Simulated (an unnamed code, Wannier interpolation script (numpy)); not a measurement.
# HfCo: cost and accuracy of the Hall conductivities, part 3 of 3

Cheaper and tighter settings are run for HfCo. Which results move, and what do they cost?

unnamed code; PBE, plane waves, spinors with spin–orbit coupling; Wannier interpolation.

So far. Step 8 (SCF on spinors, the unnamed code): The run ends ferromagnetic, in the typed pattern. Step 8 (SCF on spinors, the unnamed code): Against the run before, the free energy moves by -64 meV an atom.

## 10. Berry-phase sums

Level of this step: Wannier interpolation of PBE plane-wave DFT on spinors with spin-orbit coupling, norm-conserving fully relativistic potentials; rigid bands, intrinsic parts; majority spin along the axis (Wannier interpolation script (numpy)).

The script again builds its own model from the overlaps and sums it.

File berry.in:

```
seed = w
model = projections
fermi_energy = 17.05873
temperature = 200
threads = 2
electrons = 13
moments = -0.000 -0.000 -0.063  0.000 0.000 1.012
meshes = 15 15 15  35 35 35  50 50 50
reduce_mesh = true
outer_window = 8.7 56.18
frozen_window = 8.7 21.06
subspace_iterations = 15
spread_steps = 150
start = atomic
broadening = 0.05
plane = -0.5 -0.0 -0.5  1 0 0  0 0 1
plane_points = 61
node_window = 0.2
node_mesh = 14
tight_binding_limit = true
bands_file = bands.tsv
path = 0 0 0  0 0.5 0  0.5 0.5 0  0 0 0  0.5 0.5 0.5  0 0.5 0
check_window = 1.5
```

Command:

```bash
$ python berry.py berry.in
```

What it wrote:

```text
Wannier interpolation of Berry-phase quantities

 bands 84, functions 36, k-points 125 (5 5 5), neighbours 6
 states in the outer window: 62 to 67; frozen: 16 to 22
 subspace: Omega_I = 30.4940 A^2 after 15 iterations; least singular value of the projections 4.48e-02; spread descent 150 steps; share on the trial orbitals 0.9896
 total spread 37.6654 A^2
   n      centre (A)                     spread (A^2)
   1    1.5790    2.4359    1.5817     1.3303
   2    0.7231    1.5974    1.5822     1.3271
   3    1.5813    1.5814    0.7276     1.3252
   4    1.5840    1.5821    2.4406     1.3214
   5    0.7292    1.5806    1.5830     1.3369
   6    2.4406    1.5831    1.5817     1.3217
[...]
sums are averaged over 16 operations of the point group (8 with time reversal)
 Fermi level of the model for 13 electrons at 200 K: 17.0900 eV (+31 meV from the typed one)

 bands on the path within 1.5 eV of the Fermi level: miss against the run's own, r.m.s. 7.2 meV, largest 33 meV (977 levels)
 model ready after 29 s

 anomalous Hall conductivity at the Fermi level (S/cm)
   mesh            T = 0: yz          zx          xy    |  T: yz          zx          xy       seconds   points summed
   15   15   15          0.0         0.0       -11.1  |         0.0         0.0        83.3       4.6      3375
   35   35   35          0.0         0.0       -87.4  |         0.0         0.0      -842.5       6.5      5000
   50   50   50          0.0         0.0       -34.9  |         0.0         0.0      -185.2      19.9     15750
 mesh 15 15 15: spin Hall z:xy x:yz y:zx     396.8     206.0     223.1; orbital    3174.1    3216.0    3339.9; Nernst   0.000   0.000  -0.323
 mesh 35 35 35: spin Hall z:xy x:yz y:zx     283.0     309.7     214.7; orbital    3122.1    3239.2    3214.1; Nernst   0.000   0.000   5.718
 mesh 50 50 50: spin Hall z:xy x:yz y:zx     305.5     236.3     152.3; orbital    3239.7    3457.2    3333.2; Nernst   0.000   0.000   0.193
 without the off-diagonal position elements, mesh 35 35 35, at T:         0.0         0.0      -838.8
 largest part removed by the averaging on the shifted mesh 15 15 15 (noise of model and mesh): ahc 24, shc 177, ohc 289

 at the Fermi level, T = 200 K: states below 13.002, density of states 1.185 /eV a cell
 anomalous Nernst conductivity yz zx xy (A/(m K)):     0.000     0.000     0.193
 plasma energies xx yy zz (eV):    4.666    4.666    4.712
 spin moment of the model (muB):    0.000    0.000    0.935
 orbital moment about the atoms (muB):   0.0000   0.0000   0.0832
 spin Hall conductivity ((hbar/e) S/cm); rows current, columns field
   x         0.0        0.0        0.0
             0.0        0.0      236.3
             0.0     -152.3        0.0
   y         0.0        0.0     -236.3
             0.0        0.0        0.0
           152.3        0.0        0.0
   z         0.0      305.5        0.0
          -305.5        0.0        0.0
             0.0        0.0        0.0
 orbital (atom-centred) Hall conductivity ((hbar/e) S/cm); rows current, columns field
   x         0.0        0.0        0.0
             0.0        0.0     3457.2
             0.0    -3333.2        0.0
   y         0.0        0.0    -3457.2
             0.0        0.0        0.0
          3333.2        0.0        0.0
   z         0.0     3239.7        0.0
         -3239.7        0.0        0.0
             0.0        0.0        0.0
[...]
curvature map on 61 x 61 points: largest |Omega| x y z (A^2)       80.7       33.8       89.9

 touching points of neighbouring bands within 0.2 eV: 40 found (12 s; the search isn't exhaustive)
    k (fractional)              lower band  E-EF (eV)  Chern number
  -0.4947  -0.4940  -0.4922       15       0.007 line or unresolved
  -0.4966   0.4961   0.4934       15       0.007 line or unresolved
   0.1565  -0.0268  -0.4973       14       0.112 line or unresolved
  -0.0011  -0.4990   0.1575       14       0.102 line or unresolved
  -0.0417   0.1538   0.5000       14       0.120 line or unresolved
   0.4977  -0.0011   0.1575       14       0.102 line or unresolved
   0.0980  -0.1358   0.4988       14       0.187 line or unresolved
  -0.1337   0.1016   0.4959       14       0.192 line or unresolved
  -0.4502   0.1560  -0.0002       14       0.119 line or unresolved
  -0.1459   0.4527  -0.0013       14       0.049 line or unresolved
  -0.1807  -0.4995   0.3363       14       0.145 line or unresolved
  -0.4959   0.3606  -0.1679       14       0.139 line or unresolved
  -0.0055   0.4985  -0.1576       14       0.103 line or unresolved
  -0.4980  -0.0034  -0.1575       14       0.103 line or unresolved
  -0.2180   0.2679  -0.4995       14       0.166 line or unresolved
   0.2818  -0.2089  -0.4967       14       0.162 line or unresolved
   0.4989  -0.1792   0.3382       14       0.144 line or unresolved
   0.0327  -0.0036   0.3446       13      -0.183 line or unresolved
   0.3595  -0.4991  -0.1682       14       0.138 line or unresolved
  -0.4793   0.4120  -0.0014       12      -0.057 line or unresolved
   0.4924  -0.4919   0.4906       15       0.008 line or unresolved
  -0.4916   0.4911  -0.4896       15       0.008 line or unresolved
  -0.4981  -0.4969   0.4940       15       0.007 line or unresolved
  -0.4950  -0.0381  -0.4987       12       0.157 line or unresolved
  -0.1795   0.4999  -0.3365       14       0.145 line or unresolved
  -0.4974  -0.3487  -0.1734       14       0.141 line or unresolved
  -0.2002  -0.2972   0.4986       14       0.157 line or unresolved
   0.4996  -0.1562   0.4999       14      -0.015 line or unresolved
  -0.4996  -0.1779  -0.3412       14       0.143 line or unresolved
  -0.1444  -0.4942  -0.4996       14       0.094 line or unresolved
  -0.3513   0.4984  -0.1728       14       0.140 line or unresolved
  -0.2636  -0.2214   0.4950       14       0.169 line or unresolved
  -0.4993  -0.4975   0.1543       13      -0.020 line or unresolved
  -0.4279  -0.4878   0.0013       12       0.051 line or unresolved
   0.4957  -0.3538   0.1712       14       0.140 line or unresolved
  -0.4943   0.1445   0.4999       14       0.094 line or unresolved
  -0.4991   0.1737  -0.3493       14       0.141 line or unresolved
   0.1722   0.4997  -0.3532       14       0.141 line or unresolved
  -0.2646   0.2200   0.4968       14       0.167 line or unresolved
   0.2063  -0.2865   0.4990       14       0.161 line or unresolved

 done after 83 s
```

Run time: 83 s. Hardware: 2 threads of Arm Neoverse V2, shared host; peak memory 0.57 GiB; 2 min of CPU time.

Counting electrons on the dense mesh moves the Fermi energy by +31 meV from the typed one; the mesh and smearing of the self-consistent run and the miss of the model all enter. All sums of the script use the moved value.

The model follows the run's bands within 1.5 eV of the Fermi energy to 7.2 meV r.m.s. and 33 meV at worst, inside the 50 and 400 meV that were set as limits.

On the meshes from coarse to fine the Hall conductivity along the spin axis at 200 K reads 83, -843 and -185 S/cm. The last step changes it by about 355 %, so the sum is not converged.

On the meshes from coarse to fine the spin Hall component z:xy at 200 K reads 397, 283 and 306 (hbar/e) S/cm. The last step changes it by about 7 %.

## 11. The runs together

| run | Hall conductivity along the spin axis (S/cm) | spin Hall conductivity ((hbar/e) S/cm) | miss along the path near the Fermi energy, r.m.s. (eV) | core-minutes |
| --- | --- | --- | --- | --- |
| 910 eV, SCF 5×5×5, Wannier 4×4×4 | 150 | 356 | 0.0175 | 7.4 |
| 1040 eV, SCF 7×7×7, Wannier 4×4×4 | 360 | 482 | 0.0168 | 11 |
| 1310 eV, SCF 8×8×8, Wannier 5×5×5 | -185 | 306 | 0.00716 | 15 |

The runs together. The anomalous Hall conductivity by shift of the Fermi energy, zero at the neutral filling:

| shift of the Fermi energy (eV) | 910 eV, SCF 5×5×5, Wannier 4×4×4 (S/cm) | 1040 eV, SCF 7×7×7, Wannier 4×4×4 (S/cm) | 1310 eV, SCF 8×8×8, Wannier 5×5×5 (S/cm) |
| --- | --- | --- | --- |
| -1.50 | -340 | -42.6 | -663 |
| -1.35 | -1143 | -555 | -948 |
| -1.20 | -950 | -1362 | -852 |
| -1.05 | -400 | -744 | -376 |
| -0.95 | -432 | -509 | -333 |
| -0.80 | -446 | -423 | -452 |
| -0.65 | -304 | -303 | -255 |
| -0.50 | -330 | -322 | -261 |
| -0.35 | -293 | -298 | -278 |
| -0.20 | -266 | -212 | -248 |
| -0.05 | 102 | 124 | -218 |
| 0.00 | 150 | 360 | -185 |
| 0.05 | 690 | 341 | -118 |
| 0.20 | -69.5 | 80.6 | 22.1 |
| 0.35 | 158 | 486 | 202 |
| 0.50 | 474 | 342 | 495 |
| 0.65 | 452 | 336 | 627 |
| 0.80 | 493 | 445 | 534 |
| 0.95 | 557 | 482 | 457 |
| 1.05 | 330 | 226 | 290 |
| 1.20 | -146 | -1120 | -81.3 |
| 1.35 | -876 | -184 | -205 |
| 1.50 | -252 | -121 | -210 |

## 12. What came out

* Hall conductivity along the spin axis, 910 eV, SCF 5×5×5, Wannier 4×4×4: 150 S/cm, in doubt
* Hall conductivity along the spin axis, 1040 eV, SCF 7×7×7, Wannier 4×4×4: 360 S/cm, in doubt
* Hall conductivity along the spin axis, 1310 eV, SCF 8×8×8, Wannier 5×5×5: -185 S/cm, in doubt

In words: From the first to the last of the runs compared the Hall conductivity along the spin axis goes from 150 to -185 S/cm, at 2.0 times the cost; the last two runs differ by about 545, less than the last mesh step of their own sums (657), so at the Fermi energy no effect of these settings is shown. In doubt for 910 eV, SCF 5×5×5, Wannier 4×4×4: the Hall value (on a common mesh another Wannier model of this state gives -12.3 against 160 for one component) and the spin Hall value (not converged in the mesh). In doubt for 1040 eV, SCF 7×7×7, Wannier 4×4×4: the Hall value (not converged in the mesh). In doubt for 1310 eV, SCF 8×8×8, Wannier 5×5×5: the Hall value (not converged in the mesh) and the spin Hall value (on the coarsest mesh the averaging over the point group removed a part that isn't small against it). The spin Hall value goes 356? → 482 → 306? (? marks a value in doubt). The net moment goes 0.91 → 0.79 → 0.92 μB, and the miss along the path 17 → 17 → 7.2 meV. Only the intrinsic part is computed; wherever there are carriers, scattering adds side-jump and skew parts of either sign. The typed magnetic state was kept; it was not shown to be the lowest, and a real sample may order otherwise.

[Logs and program files are shortened in this print: banners, set-up blocks, solver, clock and traceback lines can be left out without a mark of their own.]

[Logs are printed without paths, hosts, clocks, repeated set-up lines and the standing remarks that a program may print on its own settings, such as how far it seeks lower states.]

[Hosts, paths, dates, database ids (printed as entryN), source tags and the programs' standing remarks are cut or masked in the printed files.]

[Where a cell is said to come from a database of computed structures, the database is the Materials Project.]

[Lattice constants of own cells that a recipe calls measured were typed without a cited source.]
